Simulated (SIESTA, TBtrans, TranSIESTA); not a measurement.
# Transport through point contact of two Al(111) tips, apexes (Al and Al) 2.86 Å apart as built, 3 x 3 cell (relaxed at zero bias, lead layers held), part 2 of 4

The experiment to be met: the first peak of the conductance histogram of aluminium at 4.2 K lies at about 0.8 G0 and is taken as a one-atom contact (Quantum properties of atomic-sized conductors (review, 2002), arXiv cond-mat/0208239). A study of how the conductance of point contact of two Al(111) tips, apexes (Al and Al) 2.86 Å apart as built, 3 x 3 cell (relaxed at zero bias, lead layers held) changes with the level of theory. The current runs along the third cell vector; the first and last atoms are layers of the leads.

SIESTA 5.4.2, TBtrans 5.4.2 and TranSIESTA 5.4.2; PBE, numerical atomic orbitals (SZP), PseudoDojo norm-conserving files converted to PSML; other levels are named step by step (the session's first sound run).

So far. Step 2 (Relaxation with the leads held): The path lists 4 of the run's 5 geometries; the energy of the last one is missing from the table. From the first geometry to the last the energy changes by -0.137 eV. Step 3 (One principal layer of the lead): SIESTA lists orbital radii in bohr. The longest on the lead's atoms, 7.97 bohr, is 4.22 Å, so two such orbitals overlap up to 8.43 Å; the nearest atoms of layers two apart are 9.47 Å apart.

## 4. Self-consistent junction, 0 V, case PBE, SZP, periodic

This step: PBE, numerical atomic orbitals (SZP), PseudoDojo norm-conserving files converted to PSML; periodic run of the junction (SIESTA 5.4.2).

System of this step: point contact of two Al(111) tips, apexes (Al and Al) 2.86 Å apart as built, 3 x 3 cell as built, then relaxed. The cell holds 71 atoms: 71 Al. Cell: a = 8.570 Å, b = 8.570 Å, c = 25.952 Å, α = 90.0°, β = 90.0°, γ = 60.0°. Regions: left electrode layer, 27 atoms (27 Al); scattering region, 17 atoms (17 Al); right electrode layer, 27 atoms (27 Al). The structure's axis is c.

The junction runs as a periodic cell, and its Hamiltonian is saved for the transmission.

Contents of DEV.fdf:

```
SystemLabel DEV
NumberOfAtoms 71
NumberOfSpecies 1
%block ChemicalSpeciesLabel
  1 13 Al
%endblock ChemicalSpeciesLabel
LatticeConstant 1.0 Ang
%block LatticeVectors
  8.570134 0.000000 0.000000
  4.285067 7.421954 0.000000
  0.000000 0.000000 25.951701
%endblock LatticeVectors
AtomicCoordinatesFormat Ang
%block AtomicCoordinatesAndAtomicSpecies
  0.000000 0.000000 1.166248 1
  1.428356 2.473985 1.166248 1
  2.856711 4.947969 1.166248 1
  2.856711 0.000000 1.166248 1
  4.285067 2.473985 1.166248 1
  5.713423 4.947969 1.166248 1
  5.713423 0.000000 1.166248 1
  7.141778 2.473985 1.166248 1
  8.570134 4.947969 1.166248 1
  1.428356 0.824662 3.498743 1
  2.856711 3.298646 3.498743 1
  4.285067 5.772631 3.498743 1
  4.285067 0.824662 3.498743 1
  5.713423 3.298646 3.498743 1
  7.141778 5.772631 3.498743 1
  7.141778 0.824662 3.498743 1
  8.570134 3.298646 3.498743 1
  9.998490 5.772631 3.498743 1
  2.856711 1.649323 5.831238 1
  4.285067 4.123308 5.831238 1
  5.713423 6.597292 5.831238 1
  5.713423 1.649323 5.831238 1
  7.141778 4.123308 5.831238 1
  8.570134 6.597292 5.831238 1
  8.570134 1.649323 5.831238 1
  9.998490 4.123308 5.831238 1
  11.426846 6.597292 5.831238 1
  5.713423 5.029042 8.137052 1
  4.214856 2.433448 8.137052 1
  7.211990 2.433449 8.137052 1
  5.713423 3.298646 10.346143 1
  5.713423 3.298646 13.264797 1
  5.713423 5.036429 15.475937 1
  4.208458 2.429755 15.475938 1
  7.218387 2.429755 15.475938 1
  2.856711 1.649323 17.787969 1
  4.285067 4.123308 17.787969 1
  5.713423 6.597292 17.787969 1
  5.713423 1.649323 17.787969 1
  7.141778 4.123308 17.787969 1
  8.570134 6.597292 17.787969 1
  8.570134 1.649323 17.787969 1
  9.998490 4.123308 17.787969 1
  11.426846 6.597292 17.787969 1
  0.000000 0.000000 20.120464 1
  1.428356 2.473985 20.120464 1
  2.856711 4.947969 20.120464 1
  2.856711 0.000000 20.120464 1
  4.285067 2.473985 20.120464 1
  5.713423 4.947969 20.120464 1
  5.713423 0.000000 20.120464 1
  7.141778 2.473985 20.120464 1
  8.570134 4.947969 20.120464 1
  1.428356 0.824662 22.452959 1
  2.856711 3.298646 22.452959 1
  4.285067 5.772631 22.452959 1
  4.285067 0.824662 22.452959 1
  5.713423 3.298646 22.452959 1
  7.141778 5.772631 22.452959 1
  7.141778 0.824662 22.452959 1
  8.570134 3.298646 22.452959 1
  9.998490 5.772631 22.452959 1
  2.856711 1.649323 24.785454 1
  4.285067 4.123308 24.785454 1
  5.713423 6.597292 24.785454 1
  5.713423 1.649323 24.785454 1
  7.141778 4.123308 24.785454 1
  8.570134 6.597292 24.785454 1
  8.570134 1.649323 24.785454 1
  9.998490 4.123308 24.785454 1
  11.426846 6.597292 24.785454 1
%endblock AtomicCoordinatesAndAtomicSpecies
XC.Functional GGA
XC.Authors PBE
PAO.BasisSize SZP
PAO.EnergyShift 0.01 Ry
PAO.SplitNorm 0.15
Mesh.Cutoff 250 Ry
ElectronicTemperature 300 K
Spin non-polarized
MaxSCFIterations 200
SCF.MustConverge true
SCF.DM.Tolerance 0.0001
SCF.H.Tolerance 0.001 eV
SCF.Mixer.Method Pulay
SCF.Mixer.Weight 0.05
SCF.Mixer.History 10
WriteMullikenPop 1
%block kgrid.MonkhorstPack
  4 0 0 0.0
  0 4 0 0.0
  0 0 2 0.0
%endblock kgrid.MonkhorstPack
%block TS.Elecs
  Left
  Right
%endblock TS.Elecs
%block TS.Elec.Left
  HS ELEC.TSHS
  chemical-potential Left
  semi-inf-direction -A3
  electrode-position 1
  bulk false
  Eta 0.0001 eV
  Out-of-core true
  tbt.Out-of-core false
%endblock TS.Elec.Left
%block TS.Elec.Right
  HS ELEC.TSHS
  chemical-potential Right
  semi-inf-direction +A3
  electrode-position end -1
  bulk false
  Eta 0.0001 eV
  Out-of-core true
  tbt.Out-of-core false
%endblock TS.Elec.Right
%block TS.ChemPots
  Left
  Right
%endblock TS.ChemPots
%block TS.ChemPot.Left
  mu V/2
  contour.eq
    begin
      C-Left
      T-Left
    end
%endblock TS.ChemPot.Left
%block TS.Contour.C-Left
  part circle
  from -30.0 eV + V/2 to -10 kT + V/2
  points 25
  method g-legendre
%endblock TS.Contour.C-Left
%block TS.Contour.T-Left
  part tail
  from prev to inf
  points 10
  method g-fermi
%endblock TS.Contour.T-Left
%block TS.ChemPot.Right
  mu -V/2
  contour.eq
    begin
      C-Right
      T-Right
    end
%endblock TS.ChemPot.Right
%block TS.Contour.C-Right
  part circle
  from -30.0 eV - V/2 to -10 kT - V/2
  points 25
  method g-legendre
%endblock TS.Contour.C-Right
%block TS.Contour.T-Right
  part tail
  from prev to inf
  points 10
  method g-fermi
%endblock TS.Contour.T-Right
TS.Elecs.Neglect.Principal true
TS.Contours.Eq.Pole 2.5 eV
%block TS.Contours.nEq
  neq
%endblock TS.Contours.nEq
%block TS.Contour.nEq.neq
  part line
  from -|V|/2 - 5 kT to |V|/2 + 5 kT
  delta 0.02 eV
  method mid-rule
%endblock TS.Contour.nEq.neq
SaveElectrostaticPotential true
DM.UseSaveDM true
SolutionMethod diagon
TS.HS.Save true
```

Launch:

```bash
> OMP_NUM_THREADS=1 mpirun -n 8 siesta DEV.fdf > periodic.scf0.out
```

What it wrote:

```text
[set-up: chosen lines alone; mixer, timer, moment and ruler lines and repeats of a warning are left out throughout]
                           *  WELCOME TO SIESTA  *
reinit: Reading from file DEV.fdf
reinit: System Label: DEV
# WARNING: This information might be incomplete!
siesta: System type = bulk
initatomlists: Number of atoms, orbitals, and projectors:     71   639  1278
redata: Spin configuration                          = none
redata: Mesh Cutoff                                 =   250.0000 Ry
redata: Max. number of SCF Iter                     =      200
Total number of electrons:   213.000000
siesta: k-grid: Number of k-points = 23
Attempting to read DM from file... Failed...
InitMesh: MESH = 72 x 72 x 250 = 1296000
InitMesh: Mesh cutoff (required, used) =   250.000   256.478 Ry
[...]
iscf     Eharris(eV)        E_KS(eV)     FreeEng(eV)     dDmax    Ef(eV) dHmax(eV)
   scf:    1    -4175.430447    -4414.428383    -4414.474683  1.223845 -4.485906 15.075929
   scf:    2    -4268.554614    -4403.331517    -4403.401026  0.187261 -4.311402 18.392918
   scf:    3    -4440.190004    -4442.027286    -4442.090721  0.089782 -4.384006  1.702972
   scf:    4    -4441.664132    -4442.187353    -4442.251645  0.012834 -4.376647  1.661846
   scf:    5    -4442.536709    -4442.505129    -4442.570181  0.013847 -4.369826  0.303652
   scf:    6    -4442.544932    -4442.570679    -4442.634915  0.007738 -4.376597  0.518979
   scf:    7    -4442.599517    -4442.611301    -4442.676257  0.008158 -4.375601  0.228412
   scf:    8    -4442.637686    -4442.626690    -4442.692092  0.004025 -4.387680  0.150430
   scf:    9    -4442.633882    -4442.631398    -4442.697124  0.003786 -4.397243  0.107327
   scf:   10    -4442.604564    -4442.623154    -4442.689269  0.003654 -4.411252  0.324702
   scf:   11    -4442.635773    -4442.633762    -4442.699928  0.002654 -4.421161  0.083143
   scf:   12    -4442.635339    -4442.635140    -4442.701162  0.001142 -4.429775  0.024303
   scf:   13    -4442.634320    -4442.634981    -4442.701022  0.001229 -4.430207  0.048571
   scf:   14    -4442.635430    -4442.635348    -4442.701328  0.000600 -4.431218  0.003135
   scf:   15    -4442.635369    -4442.635359    -4442.701335  0.000074 -4.431188  0.002242
   scf:   16    -4442.635375    -4442.635368    -4442.701339  0.000101 -4.431168  0.001500
   scf:   17    -4442.635371    -4442.635369    -4442.701340  0.000026 -4.431168  0.001297
   scf:   18    -4442.635372    -4442.635371    -4442.701342  0.000073 -4.431160  0.000693
SCF Convergence by DM+H criterion
max |DM_out - DM_in|         :     0.0000734838
max |H_out - H_in|      (eV) :     0.0006925653
SCF cycle converged after 18 iterations
[...]
siesta: E_KS(eV) =            -4442.6354
[...]
Max    0.542795    constrained
[...]
siesta: Final energy (eV):
siesta:  Band Struct. =   -1833.565525
siesta:       Kinetic =    1540.851975
siesta:       Hartree =    9981.894950
siesta:         Edftu =       0.000000
siesta:       Eso     =       0.000000
siesta:    Ext. field =       0.000000
siesta:         Exch. =   -1764.469107
siesta:         Corr. =    -296.523835
siesta:     Bulk bias =       0.000000
siesta:   Exch.-corr. =   -2060.992942
siesta:  Ion-electron =  -21287.926866
siesta:       Ion-ion =    7383.537511
siesta:       Ekinion =       0.000000
siesta: D3 dispersion =       0.000000
siesta:         Total =   -4442.635371
siesta:         Fermi =      -4.431160
[...]
WARNING: BASIS_ENTHALPY and BASIS_HARRIS_ENTHALPY files are deprecated. They will be removed in future releases.
[...]
dhscf: Vacuum level (max, mean) =   -0.241040   -0.321687 eV
[...]
Job completed
Job completed
```

The job ended after 5.2 min (8 MPI ranks of Arm Neoverse N1, shared host; peak memory 2.5 GiB).

Numbers from this step:

| Property | Result |
| --- | --- |
| free energy | -4442.7013 eV |
| Fermi energy | -4.431 eV |
| orbitals | 639 |

This run is periodic; the leads' self-energies come in only at the next step. The largest force on an atom between the electrode layers is 0.56 eV/Å; atoms there that the relaxation held count too.

## 5. T(E) at 0 V, case PBE, SZP, periodic

This step: PBE, numerical atomic orbitals (SZP), PseudoDojo norm-conserving files converted to PSML; Hamiltonian of the periodic cell between leads' self-energies (TBtrans 5.4.2).

T(E) comes from the Green function of the saved Hamiltonian with both leads attached, energy by energy.

Contents of TBT.fdf:

```
TS.Voltage 0 eV
TBT.HS DEV.TSHS
%block TBT.k
  4 0 0 0.0
  0 4 0 0.0
  0 0 1 0.0
%endblock TBT.k
%block TBT.Contour.line
  from -1.02 eV to 1.02 eV
  delta 0.04 eV
  method mid-rule
%endblock TBT.Contour.line
TBT.T.Bulk true
TBT.DOS.Gf true
TBT.T.Eig 5
TBT.Elecs.Eta 0.0001 eV
%include DEV.fdf
```

Launch:

```bash
> OMP_NUM_THREADS=1 mpirun -n 8 tbtrans TBT.fdf > periodic.tbt0.out
```

What it wrote:

```text
[set-up: chosen lines alone; mixer, timer, moment and ruler lines and repeats of a warning are left out throughout]
                           *  WELCOME TO TBtrans  *
reinit: Reading from file TBT.fdf
reinit: System Label: DEV
tbt: Number of transport k-points = 10
tbt: Electronic temperature (reference)             =  300.0000 K
tbt: No applied bias
tbt:           >> Electrodes <<
tbt: >> Left
tbt:   Chemical shift                               =    0.000000 eV
tbt:   Electronic temperature                       =  300.000000 K
tbt:   Electrode self-energy imaginary Eta          =  0.1000E-03 eV
tbt: >> Right
tbt:   Chemical shift                               =    0.000000 eV
tbt:   Electronic temperature                       =  300.000000 K
tbt:   Electrode self-energy imaginary Eta          =  0.1000E-03 eV
ts:              >> TBtrans contour <<
 Left principal cell is extending out with 3456 elements:
    Atom 19 connects with atom 2
    Orbital 169 connects with orbital 16
    Hamiltonian value: |H(169,12166)|@R=2 =  0.108E-06 eV
    Overlap          :  S(169,12166)|@R=2 =   0.00
 Right principal cell is extending out with 3456 elements:
    Atom 2 connects with atom 19
    Orbital 16 connects with orbital 169
    Hamiltonian value: |H(16,18394)|@R=-2 =  0.108E-06 eV
    Overlap          :  S(16,18394)|@R=-2 =   0.00
Region (17): [A]-device
  [ 28 -- 44 ]
  [ 1 -- 27 ]
  [ 28 -- 32 ]
  [ 45 -- 71 ]
  [ 32 -- 44 ]
Region (2): [TRI] device region
tbt: [memory] sum of electrode and sparse: 38.498 MB
tbt: Estimated file size of DEV.TBT.nc: 1.268 MB
[...]
Currents (ensure entire Fermi function window):
Left -> Right, V [V] / I [A]:  0.00000     V /  0.00000     A
Left -> Right, V [V] / P [W]:  0.00000     V /  0.00000     W
```

Run time: 3 min. Hardware: 8 MPI ranks; peak memory 0.77 GiB.

This step gave:

| Quantity | Value |
| --- | --- |
| transmission at the Fermi level | 1.081 |
| open channels of the lead | 12.06 |
| conductance | 1.088 G₀ |

One spin. Table of transmission by energy, zero at the Fermi level:

energy (eV), transmission and a bar from the least value:
```
   -1.000       0.95 
   -0.960       0.96 
   -0.880       0.97 #
   -0.840       0.98 #
   -0.800       0.97 #
   -0.720       0.97 #
   -0.680       0.97 #
   -0.640       0.98 #
   -0.560       0.99 ##
   -0.520       0.99 ##
   -0.440       1.01 ###
   -0.400       1.02 ###
   -0.360       1.03 ####
   -0.280       1.05 #####
   -0.240       1.07 ######
   -0.200       1.09 #######
   -0.120       1.20 #############
   -0.080       1.08 #######
   -0.040       1.06 ######
    0.000       1.08 #######
    0.040       1.10 ########
    0.080       1.12 #########
    0.120       1.14 ##########
    0.200       1.18 ############
    0.240       1.20 #############
    0.280       1.23 ###############
    0.360       1.17 ############
    0.400       1.18 ############
    0.440       1.19 #############
    0.520       1.22 ##############
    0.560       1.23 ###############
    0.640       1.27 #################
    0.680       1.29 ##################
    0.720       1.31 ####################
    0.800       1.37 #######################
    0.840       1.40 ########################
    0.880       1.42 ##########################
    0.960       1.47 #############################
    1.000       1.50 ##############################
```

At the mean Fermi level; k in fractions of b1, b2. Transmission by k:

```csv
k1,k2,weight,t
-0.25,3.50e-18,0.125,1.092
0,0,0.0625,1.067
0.5,-7.00e-18,0.0625,0.8457
-0.25,0.25,0.125,1.191
0,0.25,0.125,1.092
0.25,0.25,0.125,1.092
0.5,0.25,0.125,1.191
-0.25,0.5,0.125,1.191
0,0.5,0.0625,0.8457
0.5,0.5,0.0625,0.8457
```

One spin. The open channels of the lead by energy, zero at the Fermi level:

energy (eV), open channels of the lead and a bar from the least value:
```
   -1.000       11.3 ###
   -0.960       11.3 ###
   -0.880       12.1 ########
   -0.840       12.1 ########
   -0.800       12.1 ########
   -0.720       11.3 ###
   -0.680       11.3 ###
   -0.640       11.3 ###
   -0.560       10.9 
   -0.520       10.9 
   -0.440       10.9 
   -0.400       10.9 
   -0.360       10.9 
   -0.280       10.9 
   -0.240       10.9 
   -0.200       12.4 ###########
   -0.120       11.7 #####
   -0.080       11.7 #####
   -0.040       11.7 #####
    0.000       12.1 ########
    0.040       12.1 ########
    0.080       12.1 ########
    0.120       11.3 ###
    0.200       11.7 ######
    0.240       12.4 ###########
    0.280       12.4 ###########
    0.360       12.1 ########
    0.400       12.1 ########
    0.440       12.1 ########
    0.520       12.4 ###########
    0.560       12.4 ###########
    0.640       12.4 ###########
    0.680       12.4 ###########
    0.720       12.4 ###########
    0.800       13.9 ######################
    0.840       13.9 ######################
    0.880       14.7 ###########################
    0.960       14.7 ###########################
    1.000       15.1 ##############################
```

Eigenchannel transmission against energy, zero at the Fermi level:

```csv
energy (eV),channel 1,channel 2,channel 3
-1.000,0.872,0.0436,0.0389
-0.920,0.874,0.0501,0.0433
-0.800,0.867,0.0586,0.0486
-0.720,0.863,0.0603,0.0469
-0.600,0.860,0.0658,0.0558
-0.520,0.850,0.0850,0.0570
-0.440,0.873,0.0743,0.0592
-0.320,0.899,0.0748,0.0635
-0.240,0.914,0.0820,0.0701
-0.160,0.924,0.102,0.0851
-0.040,0.893,0.104,0.0630
0.000,0.909,0.103,0.0695
0.040,0.920,0.108,0.0753
0.160,0.942,0.133,0.0904
0.240,0.948,0.146,0.104
0.320,0.939,0.122,0.115
0.440,0.961,0.127,0.0998
0.520,0.968,0.139,0.110
0.600,0.971,0.156,0.124
0.720,0.978,0.180,0.152
0.800,0.985,0.210,0.180
0.920,0.990,0.247,0.211
1.000,0.992,0.275,0.233
```

The conductance is 1.09 G0. The largest eigenchannels at the Fermi level pass 0.91, 0.10 and 0.070 (means over the transverse mesh). By hand: With G0 = 2e²/h = 77.48 µS, G = 1.09 × 77.48 µS = 84.3 µS, a resistance of 11.9 kΩ a cell.

## 6. Self-consistent junction, 0 V, case basis SZ

This step: PBE, numerical atomic orbitals (SZ), PseudoDojo norm-conserving files converted to PSML; periodic run of the junction (SIESTA 5.4.2).

Changed here: basis SZ. A smaller basis is cheaper as a rule and a larger one more complete; the conductance shows what that is worth. The electrode was run again at this level first.

DEV.fdf, as its differences from that of step 4:

```diff
@@ -88,3 +88,3 @@
 XC.Authors PBE
-PAO.BasisSize SZP
+PAO.BasisSize SZ
 PAO.EnergyShift 0.01 Ry
```

Launch:

```bash
> OMP_NUM_THREADS=1 mpirun -n 8 siesta DEV.fdf > sz.scf0.out
```

What it wrote:

```text
[...]
initatomlists: Number of atoms, orbitals, and projectors:     71   284  1278
siesta: k-grid: Number of k-points = 23
Attempting to read DM from file... Failed...
InitMesh: MESH = 72 x 72 x 250 = 1296000
[...]
iscf     Eharris(eV)        E_KS(eV)     FreeEng(eV)     dDmax    Ef(eV) dHmax(eV)
[...]
scf:   13    -4411.164834    -4411.164821    -4411.238860  0.000410 -4.026057  0.001636
   scf:   14    -4411.164827    -4411.164824    -4411.238862  0.000041 -4.026087  0.001344
   scf:   15    -4411.164843    -4411.164834    -4411.238866  0.000122 -4.026121  0.000751
   scf:   16    -4411.164836    -4411.164835    -4411.238866  0.000039 -4.026292  0.000527
[...]
SCF Convergence by DM+H criterion
max |DM_out - DM_in|         :     0.0000390870
max |H_out - H_in|      (eV) :     0.0005272836
SCF cycle converged after 16 iterations
siesta:         Total =   -4411.164835
siesta:         Fermi =      -4.026292
dhscf: Vacuum level (max, mean) =    0.496027    0.420423 eV
Job completed
```

Wall time 50 s (8 MPI ranks); peak memory 1.7 GiB.

## 7. Transmission at zero bias, case basis SZ

This step: PBE, numerical atomic orbitals (SZ), PseudoDojo norm-conserving files converted to PSML; Hamiltonian of the periodic cell between leads' self-energies (TBtrans 5.4.2).

TBT.fdf is that of step 5.

Launch:

```bash
> OMP_NUM_THREADS=1 mpirun -n 8 tbtrans TBT.fdf > sz.tbt0.out
```

What it wrote:

```text
[set-up: chosen lines alone; mixer, timer, moment and ruler lines and repeats of a warning are left out throughout]
                           *  WELCOME TO TBtrans  *
reinit: Reading from file TBT.fdf
reinit: System Label: DEV
tbt: Number of transport k-points = 10
tbt: Electronic temperature (reference)             =  300.0000 K
tbt: No applied bias
tbt:           >> Electrodes <<
tbt: >> Left
tbt:   Chemical shift                               =    0.000000 eV
tbt:   Electronic temperature                       =  300.000000 K
[...]
Overlap          :  S(75,5407)|@R=2 =   0.00
 Right principal cell is extending out with 486 elements:
    Atom 2 connects with atom 19
    Orbital 7 connects with orbital 75
    Hamiltonian value: |H(7,8175)|@R=-2 =  0.399E-07 eV
    Overlap          :  S(7,8175)|@R=-2 =   0.00
Region (17): [A]-device
  [ 28 -- 44 ]
  [ 1 -- 27 ]
  [ 28 -- 32 ]
  [ 45 -- 71 ]
  [ 32 -- 44 ]
Region (2): [TRI] device region
tbt: [memory] sum of electrode and sparse: 7.070 MB
tbt: Estimated file size of DEV.TBT.nc: 589.227 kB
[...]
Currents (ensure entire Fermi function window):
Left -> Right, V [V] / I [A]:  0.00000     V /  0.00000     A
Left -> Right, V [V] / P [W]:  0.00000     V /  0.00000     W
```

Run time: 18 s. Hardware: 8 MPI ranks; peak memory 0.37 GiB.

One spin. The transmission by energy, zero at the Fermi level:

```
energy (eV)  transmission
     -1.000         0.982
     -0.960         0.988
     -0.880         0.991
     -0.840         0.993
     -0.800         0.995
     -0.720         0.999
     -0.680          1.00
     -0.640          1.01
     -0.560          1.02
     -0.520          1.01
     -0.440          1.01
     -0.400          1.02
     -0.360          1.02
     -0.280          1.04
     -0.240          1.06
     -0.200          1.07
     -0.120          1.11
     -0.080          1.17
     -0.040          1.05
      0.000          1.08
      0.040          1.10
      0.080          1.13
      0.120          1.14
      0.200          1.16
      0.240          1.17
      0.280          1.18
      0.360          1.19
      0.400          1.20
      0.440          1.21
      0.520          1.23
      0.560          1.20
      0.640          1.22
      0.680          1.23
      0.720          1.25
      0.800          1.30
      0.840          1.32
      0.880          1.33
      0.960          1.37
      1.000          1.39
```

The conductance is 1.09 G0, within 0.5 % of that of the case PBE, SZP, periodic. The largest eigenchannels at the Fermi level pass 0.91, 0.095 and 0.077 (means over the transverse mesh).

(Part 2 of 4 ends here.)

[Logs are printed without paths, hosts, clocks, repeated set-up lines and the standing remarks that a program may print on its own settings, such as how far it seeks lower states.]

[Hosts, paths, dates, database ids (printed as entryN), source tags and the programs' standing remarks are cut or masked in the printed files.]

[The hand estimate by Mott's formula is printed only where it lies within 25 % of the full integral.]
